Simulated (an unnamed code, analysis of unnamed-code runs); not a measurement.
# V_Si (site 1) in monolayer SiAs2: energy, spin and levels

We look for the structure, spin, formation energy and gap states of neutral V_Si (site 1) in monolayer SiAs2. Model: a cell of 36 host atoms with 1 Si taken out.

Program: the unnamed code. Level of theory: plane-wave PAW DFT, PBEsol; supercells relaxed in a periodic cell with vacuum, the primitive cell and the final single points with the Coulomb interaction cut along the normal. Results are calculated unless marked as measured.

## (1) Starting point

The cell holds 35 atoms: 11 Si and 24 As. Cell: a = 10.906 Å, b = 10.161 Å, c = 39.000 Å, α = 90.0°, β = 90.0°, γ = 90.0°. It derives from SiAs2 (SiAs2 monolayer (from Pbam)), repeated 3×1×1. Vacuum lies along c. Nearest the centre at fractional (0.667, 0.503, 0.508): As21 at 2.38 Å, As35 at 2.38 Å, As23 at 2.38 Å, As17 at 2.43 Å, Si27 at 3.36 Å, Si15 at 3.36 Å, Si26 at 3.60 Å, Si14 at 3.60 Å.

As a file:

```xyz
35
Lattice="10.9058 0.0000 0.0000 0.0000 10.1610 0.0000 0.0000 0.0000 39.0000" Properties=species:S:1:pos:R:3
Si    0.0000    0.0340   19.1795
Si    3.6353    5.1145   19.8205
Si    1.8176    2.2221   20.9612
Si    1.8176    7.3026   18.0388
As    3.6353    9.2268   21.4113
As    3.6353    4.1463   17.5887
As    1.8176    0.3795   22.4615
As    1.8176    5.4600   16.5385
As    3.6353    8.6668   17.3538
As    3.6353    3.5863   21.6462
As    1.8176    1.5043   18.7085
As    1.8176    6.5848   20.2915
Si    3.6353    0.0340   19.1795
Si    5.4529    2.2221   20.9612
Si    5.4529    7.3026   18.0388
As    7.2705    9.2268   21.4113
As    7.2705    4.1463   17.5887
As    5.4529    0.3795   22.4615
As    5.4529    5.4600   16.5385
As    7.2705    8.6668   17.3538
As    7.2705    3.5863   21.6462
As    5.4529    1.5043   18.7085
As    5.4529    6.5848   20.2915
Si    7.2705    0.0340   19.1795
Si   10.9058    5.1145   19.8205
Si    9.0882    2.2221   20.9612
Si    9.0882    7.3026   18.0388
As   10.9058    9.2268   21.4113
As   10.9058    4.1463   17.5887
As    9.0882    0.3795   22.4615
As    9.0882    5.4600   16.5385
As   10.9058    8.6668   17.3538
As   10.9058    3.5863   21.6462
As    9.0882    1.5043   18.7085
As    9.0882    6.5848   20.2915
```

The cell's shortest repeat is 10.2 Å.

## (2) The perfect sheet

One layer is cut from the bulk crystal and relaxed, atoms and in-plane cell, with the Coulomb interaction cut along the normal so that the layer doesn't feel its images.

File cell/input.yaml:

```yaml
crystal:
  lattice:
    - [3.654942, 0.0, 0.0]
    - [0.0, 10.479762, 0.0]
    - [0.0, 0.0, 30.050833]
  atoms:
    - { symbol: Si, position: [0.0, 0.0, 0.4916717] }
    - { symbol: Si, position: [1.0, 0.5, 0.5083283] }
    - { symbol: Si, position: [0.5, 0.2174998, 0.5485838] }
    - { symbol: Si, position: [0.5, 0.7174998, 0.4514162] }
    - { symbol: As, position: [1.0, 0.9172858, 0.5673956] }
    - { symbol: As, position: [1.0, 0.4172858, 0.4326044] }
    - { symbol: As, position: [0.5, 0.0454602, 0.6006766] }
    - { symbol: As, position: [0.5, 0.5454602, 0.3993234] }
    - { symbol: As, position: [1.0, 0.8505061, 0.4318544] }
    - { symbol: As, position: [1.0, 0.3505061, 0.5681456] }
    - { symbol: As, position: [0.5, 0.1377008, 0.4749471] }
    - { symbol: As, position: [0.5, 0.6377008, 0.5250529] }
  periodic: [true, true, false]
basis:
  ecutwfc: 420
  xc_grid: 2
hamiltonian:
  xc: pbesol
kpoints:
  mp_grid: { grid: [9, 3, 1] }
scf:
  occupations: { method: fermi_dirac, width: 0.02 }
  max_iter: 100
relax:
  f_tol: 0.005
  max_steps: 60
  cell: {}
output:
  forces: true
checkpoint:
  write: "../cell.run"
  compress: false
  write_wavefunctions: false
  write_every: 100000
```

Launch:

```console
> dft run input.yaml --threads 4 --pin off --max-ram 10362MiB --backend cpu --events-out ev --progress --plain --runs-dir out
```

Numbers of over 12 decimals in the logs are rounded to 6 here.

The log of the run:

```text
[... repeated set-up lines and file paths are left out, and long positions are rounded to six places ...]
Warning: crystal.periodic: the lattice vector that does not repeat stood 0.000° off the slab's normal, 30.051 Å along it as the deck builds it. [...]
crystal.periodic: the lattice vector that does not repeat stood 0.000° off the slab's normal, 30.051 Å along it as the deck builds it. [...]
Engine: dft, x86_64-unknown-linux-gnu
Pseudopotentials: kind: paw
Pseudopotential: Si, paw, valence charge 4, recommended cutoff 420 eV (normal), Si.paw
Pseudopotential: As, paw, valence charge 15, recommended cutoff 420 eV (normal), As.paw
Functional definition: PBEsol
  exchange = pbesol_x
  correlation = pbesol_c
Crystal: 12 atoms, lattice volume = 1375.139 Å³
Basis set: ecut = 420 eV, 26889 PW (Γ), exchange–correlation on 50×144×480 points (8 copies of the dense FFT grid, shifted against one another)
Bands: 82, of which v1, the nominal top of the filled ones, is band 68 counted from 1 (67 counted from 0)
Symmetry: 4 space group operations
Space group: Pmc21 (ITA 26), of the structure as read, at distance tolerance 1.1e-4 Å
k-points: 10 of 27 (time reversal used)
Non-local potential: Si, projectors of the file, l = 0: 2, l = 1: 2, l = 2: 2
Non-local potential: As, projectors of the file, l = 0: 2, l = 1: 2, l = 2: 3, l = 3: 1
PAW form: soft (Blöchl's): semilocal exchange-correlation on the pseudo side does not see the compensation charge
PAW frozen core: Si, regenerated for the run's functional, and the local potential with it (the file was generated under x = pbe(κ = 0.804, μ = 0.219515), c = pbe(β = 0.066725))
PAW frozen core: As, regenerated for the run's functional, and the local potential with it (the file was generated under x = pbe(κ = 0.804, μ = 0.219515), c = pbe(β = 0.066725))
PAW one-centre angular grid: Si, 110 points (default); XC on 64 Gauss nodes
PAW one-centre angular grid: As, 590 points (default); XC on 64 Gauss nodes
Initial density: superposition of atomic densities (neutral atoms: chi_scale 0, normalization atom), corrected by the library's trained network
Initial wavefunctions: pseudopotential atomic-orbital guess
Functional: x = pbesol(κ = 0.804, μ = 0.123457), c = pbesol(β = 0.046)
SCF iter   1: F=—  HF=-40990.532861 eV  |F-HF|=—  |Δ(HF+E_count)|=         —  Δρ=1.16e-3  dr2=2.52e-2  ethr=1.77e-3  ⟨swp⟩=9.8  Hψ=3845  notcnv=0  defer=18
preconditioner: auto → Resta (q_TF=auto, 1.855 Å⁻¹)  ε∞=1.8  [insulator: Δε(μ)=1.402 eV  Ē_g=8.601 eV  σ=0.020 eV  W_gap=1.00  n_scr=140 (ndim 8)  ℏωp=7.5 eV  f_vac=0.771  D(μ)=0.00/eV (n_scr^D=0)  ε∞_Penn≈1.8  vacuum switching on, ρ_ref=5.4e-3 e/Å³]
[...]
basis re-selected at this cell: Δ(F+E_penalty+E_count) = +1.140e-3 eV, ΔP = -0.004 N/m vs the last step (what re-selecting the basis moved, of the pressure what is left beyond the Pulay correction that the steps carried, after the strain that the cell walked [...]
SCF converged after 6 iterations
Free energy (F): -40990.577899 eV
Harris-Foulkes:  -40990.577899 eV  (|F-HF|=1.31e-10)
Internal energy: -40990.577899 eV  (E = F + TS)
E sigma→0 (E₀):  -40990.577899 eV
Fermi energy:    -4.530246 eV
--- Per-component energies (eV) ---
  E_band       = -3807.306905
  E_kinetic    = 984.695907
  E_local      = -317188.420764  (includes V_loc(G=0)·N_el)
  E_nonlocal   = -5244.201730
  E_hartree    = 158308.237670
  E_xc         = -847.637498
  E_vxc        = -819.926820  (∫ρ·V_xc dr)
  E_paw        = -16336.050125  (= ΣΔE_a)
  E_vpaw       = 1844.071462  (= ΣTr[D̂ρ^β])
  E_aug_tail   = 0.000089  (compensation charges beyond the density's cutoff)
  E_ewald      = 139324.940880
  E_core_change = 7.857672  (= ΣΔE_core)
  E_smearing   = -0.000000  (= −TS)
  E_closure    = 0.000000  (closes the sum)
  Σ components = -40990.577899   (vs F -40990.577899, Δ=0.00e0)
--- Forces (eV/Å), atoms counted from 1 ---
  atom   1  Si     0.00000000    -0.00038326    -0.00022479
  atom   2  Si     0.00000000    -0.00038326     0.00022479
  atom   3  Si     0.00000000     0.00092471    -0.00006578
  atom   4  Si     0.00000000     0.00092471     0.00006578
  atom   5  As     0.00000000     0.00028737     0.00013398
  atom   6  As     0.00000000     0.00028737    -0.00013398
  atom   7  As     0.00000000    -0.00049633     0.00006665
  atom   8  As     0.00000000    -0.00049633    -0.00006665
  atom   9  As     0.00000000     0.00012310    -0.00010256
  atom  10  As     0.00000000     0.00012310     0.00010256
  atom  11  As    -0.00000000    -0.00045555     0.00062166
  atom  12  As    -0.00000000    -0.00045555    -0.00062166
  max |Σ_I F_I| component: 8.33e-8 eV/Å
--- 2D stress c σ (N/m, compression-positive) ---
       -0.007505       0.000000       0.000000
        0.000000      -0.009439       0.000000
        0.000000       0.000000       0.000000
  P = ½ c Tr σ = -0.0085 N/m
--- Relaxed structure (7 steps of the walk, 7 accepted, 1 SCFs on fresh bases) ---
  F+E_penalty+E_count = -40990.57789919 eV   max|allowed force component| = 9.247e-4 eV/Å   (the final SCF, on the basis selected at the relaxed cell)
  cell:  # Å, volume = 1326.1275 Å³
    - [3.635261, 0.0, 0.0]
    - [0.0, 10.160969, 0.0]
    - [0.0, 0.0, 35.901663]
  atoms:
    - { symbol: Si, position: [0, 0.003350, 0.409589] }
    - { symbol: Si, position: [1.0, 0.503350, 0.427442] }
    - { symbol: Si, position: [0.5, 0.218694, 0.459217] }
    - { symbol: Si, position: [0.5, 0.718694, 0.377815] }
    - { symbol: As, position: [1.0, 0.908064, 0.471754] }
    - { symbol: As, position: [1.0, 0.408064, 0.365278] }
    - { symbol: As, position: [0.5, 0.037351, 0.501005] }
    - { symbol: As, position: [0.5, 0.537351, 0.336027] }
    - { symbol: As, position: [1.0, 0.852951, 0.358737] }
    - { symbol: As, position: [1.0, 0.352951, 0.478295] }
    - { symbol: As, position: [0.5, 0.148044, 0.396469] }
    - { symbol: As, position: [0.5, 0.648044, 0.440563] }
```

Run time: 2.4 min. Hardware: 4 threads of Intel Xeon 6975P-C (Granite Rapids), shared host; peak memory 2.8 GiB; 9.2 min of CPU time.

The in-plane vectors went from 3.655 and 10.480 Å, as in the bulk, to 3.635 and 10.161 Å; the layer is 5.92 Å thick between its outer atoms.

## (3) Does the sheet stay flat and symmetric?

The defect-free supercell is relaxed from atoms displaced by 0.08 Å at random. A buckling or a charge-density wave of the sheet itself would otherwise be counted to the defect.

File pristine.relax/input.yaml:

```yaml
crystal:
  lattice:
    - [10.9057829205, 0.0, 0.0]
    - [0.0, 10.1609687722, 0.0]
    - [0.0, 0.0, 18.0]
  atoms:
    - { symbol: Si, position: [0.0, 0.0033495214, 0.4821957667] }
    - { symbol: Si, position: [0.3333333333, 0.5033495214, 0.5178042333] }
    - { symbol: Si, position: [0.1666666667, 0.218693672, 0.5811802485] }
    - { symbol: Si, position: [0.1666666667, 0.718693672, 0.4188197515] }
[... 26 atom lines left out ...]
    - { symbol: As, position: [0.8333333333, 0.0373509633, 0.664526972] }
    - { symbol: As, position: [0.8333333333, 0.5373509633, 0.335473028] }
    - { symbol: As, position: [1.0, 0.8529507945, 0.3807689917] }
    - { symbol: As, position: [1.0, 0.3529507945, 0.6192310083] }
    - { symbol: As, position: [0.8333333333, 0.1480439002, 0.4560266573] }
    - { symbol: As, position: [0.8333333333, 0.6480439002, 0.5439733427] }
basis:
  ecutwfc: 420
  xc_grid: 2
hamiltonian:
  xc: pbesol
kpoints:
  mp_grid: { grid: [2, 2, 1] }
scf:
  occupations: { method: fermi_dirac, width: 0.01 }
  max_iter: 100
output:
  forces: true
relax:
  f_tol: 0.015
  max_steps: 100
  random_displacement: { amplitude: 0.08, seed: 4492 }
```

The log of the run:

```text
[...]
Crystal: 36 atoms, lattice volume = 1994.640 Å³
Basis set: ecut = 420 eV, 38941 PW (Γ), exchange–correlation on 150×144×250 points (8 copies of the dense FFT grid, shifted against one another)
Bands: 245, of which v1, the nominal top of the filled ones, is band 204 counted from 1 (203 counted from 0)
Symmetry: 1 space group operations
k-points: 4
[...]
SCF iter   1: F=—  HF=-122970.364203 eV  |F-HF|=—  |Δ(HF+E_count)|=         —  Δρ=1.76e-3  dr2=7.90e-2  ethr=1.77e-3  ⟨swp⟩=7.5  Hψ=3889  notcnv=0  defer=43
[...]
SCF iter   8: F=-122970.353864 eV  HF=-122970.353863 eV  |F-HF|=7.94e-7  |Δ(HF+E_count)|=   3.30e-6  Δρ=4.66e-6  dr2=9.22e-7  ethr=1.38e-9  ⟨swp⟩=4.0  Hψ=2706  notcnv=0
SCF 1 converged in 8 iterations: F = -122970.353864 eV  dr2 = 9.22e-7
[...]
- { symbol: As, position: [0.166763, 0.035443, 0.664555] }
    - { symbol: As, position: [0.166696, 0.535576, 0.335815] }
    - { symbol: As, position: [0.333338, 0.850907, 0.380978] }
    - { symbol: As, position: [0.333402, 0.350891, 0.619407] }
    - { symbol: As, position: [0.166716, 0.146362, 0.456125] }
    - { symbol: As, position: [0.166675, 0.646240, 0.544294] }
    - { symbol: Si, position: [0.333395, 0.001771, 0.482195] }
    - { symbol: Si, position: [0.666680, 0.501672, 0.518081] }
    - { symbol: Si, position: [0.500029, 0.216788, 0.581230] }
    - { symbol: Si, position: [0.500021, 0.716852, 0.419112] }
[...]
- { symbol: Si, position: [0.666695, 0.001789, 0.482127] }
    - { symbol: Si, position: [1.000027, 0.501629, 0.518110] }
    - { symbol: Si, position: [0.833353, 0.216796, 0.581238] }
    - { symbol: Si, position: [0.833352, 0.716829, 0.419164] }
[...]
- { symbol: As, position: [1.000029, 0.850903, 0.381046] }
    - { symbol: As, position: [1.000027, 0.350850, 0.619374] }
    - { symbol: As, position: [0.833406, 0.146376, 0.456091] }
    - { symbol: As, position: [0.833348, 0.646217, 0.544276] }
[key lines of the parts left out:]
SCF converged after 7 iterations
Free energy (F): -122971.636734 eV
Fermi energy:    0.690702 eV
```

It took 95 s on 4 threads; peak memory 8 GiB.

A first try of the k-points missed the dense mesh's energy by 59 meV an atom, so the mesh was refined. At a 2×2×1 Γ-centred mesh the symmetric supercell lies within 3 meV an atom of the primitive cell's dense mesh.

It returns to the energy of the symmetric cell, so the symmetric sheet is kept as the host.

## (4) Band edges against the vacuum level

With the interaction cut along the normal, the potential far from the sheet is the zero of energy, so band edges and defect states of different cells share one scale, as long as a cell has no dipole along the normal.

File host/input.yaml:

```yaml
crystal:
  lattice:
    - [3.6352609735, 0.0, 0.0]
    - [0.0, 10.1609687722, 0.0]
    - [0.0, 0.0, 39.0]
  atoms:
    - { symbol: Si, position: [0.0, 0.0033495214, 0.4917826616] }
    - { symbol: Si, position: [1.0, 0.5033495214, 0.5082173384] }
    - { symbol: Si, position: [0.5, 0.218693672, 0.537467807] }
    - { symbol: Si, position: [0.5, 0.718693672, 0.462532193] }
    - { symbol: As, position: [1.0, 0.9080638485, 0.5490084804] }
    - { symbol: As, position: [1.0, 0.4080638485, 0.4509915196] }
    - { symbol: As, position: [0.5, 0.0373509633, 0.5759355255] }
    - { symbol: As, position: [0.5, 0.5373509633, 0.4240644745] }
    - { symbol: As, position: [1.0, 0.8529507945, 0.4449703039] }
    - { symbol: As, position: [1.0, 0.3529507945, 0.5550296961] }
    - { symbol: As, position: [0.5, 0.1480439002, 0.4797046111] }
    - { symbol: As, position: [0.5, 0.6480439002, 0.5202953889] }
  periodic: [true, true, false]
basis:
  ecutwfc: 420
  xc_grid: 2
hamiltonian:
  xc: pbesol
kpoints:
  mp_grid: { grid: [6, 2, 1] }
  band_path: { path: [VBM, CBM], npoints: 1 }
scf:
  occupations: { method: fixed }
  max_iter: 100
output:
  forces: true
  eigenvalues: true
  write_potential: true
  volumetric_format: npy
```

The log of the run:

```text
[...]
Crystal: 12 atoms, lattice volume = 1440.573 Å³
Basis set: ecut = 420 eV, 27983 PW (Γ), exchange–correlation on 50×144×540 points (8 copies of the dense FFT grid, shifted against one another)
Bands: 82, of which v1, the nominal top of the filled ones, is band 68 counted from 1 (67 counted from 0)
Symmetry: 4 space group operations
[...]
k-points: 8 of 12
[...]
SCF iter   1: F=—  HF=-40990.561041 eV  |F-HF|=—  |Δ(HF+E_count)|=         —  Δρ=1.15e-3  dr2=2.40e-2  ethr=1.77e-3  ⟨swp⟩=6.5  Hψ=2419  notcnv=0  defer=94
[...]
SCF iter   8: F=-40990.545540 eV  HF=-40990.545540 eV  |F-HF|=2.49e-8  |Δ(HF+E_count)|=   6.49e-7  Δρ=1.19e-6  dr2=3.09e-8  ethr=7.35e-11  ⟨swp⟩=30.8  Hψ=7233  notcnv=0
SCF 1 converged in 8 iterations: F = -40990.545540 eV  dr2 = 3.09e-8
[...]
NSCF: frozen V_eff on 16 k-points
[...]
WARN: The output density's exchange-correlation potential varies sharply where the density is thin. Do not read a vacuum level from v_tot or v_xc, or from such a field of the output density. [...]
SCF converged after 8 iterations
Free energy (F): -40990.545540 eV
[...]
Internal energy: -40990.545540 eV  (E = F + TS)
E sigma→0 (E₀):  -40990.545540 eV
Fermi energy:    -5.157944 eV
[...]
--- Forces (eV/Å), atoms counted from 1 ---
  atom   1  Si     0.00000000     0.01076049     0.00013274
  atom   2  Si     0.00000000     0.01076049    -0.00013274
  atom   3  Si     0.00000000    -0.00020120    -0.00079317
  atom   4  Si     0.00000000    -0.00020120     0.00079317
  atom   5  As     0.00000000     0.00818663     0.00155242
  atom   6  As     0.00000000     0.00818663    -0.00155242
  atom   7  As     0.00000000    -0.00375343    -0.00747175
  atom   8  As     0.00000000    -0.00375343     0.00747175
  atom   9  As     0.00000000    -0.00985717     0.00299263
  atom  10  As     0.00000000    -0.00985717    -0.00299263
  atom  11  As     0.00000000    -0.00512711     0.00816941
  atom  12  As     0.00000000    -0.00512711    -0.00816941
  max |Σ_I F_I| component: 1.64e-5 eV/Å
--- Band table (eV; the first three rows and the last of 8) ---
[...]
[... further k-points left out ...]
  ° read free of the cell's end (the report's vacuum.weakly_bound_levels)
```

The job ended after 2.3 min (4 threads; peak memory 3.3 GiB).

The band edges were searched for over the zone, on the density of this mesh. The valence top lies 5.13 eV and the conduction bottom 3.89 eV below the vacuum level: a gap of 1.24 eV.

[end of part 1 of 3]

[Logs are printed without paths, hosts, clocks, repeated set-up lines and the standing remarks that a program may print on its own settings, such as how far it seeks lower states.]

[Hosts, paths, dates, database ids (printed as entryN), source tags and the programs' standing remarks are cut or masked in the printed files.]

[Maps of the electrostatic potential energy from the unnamed code leave out the sawtooth potential of an applied field or a dipole correction, so their vacuum need not be flat.]
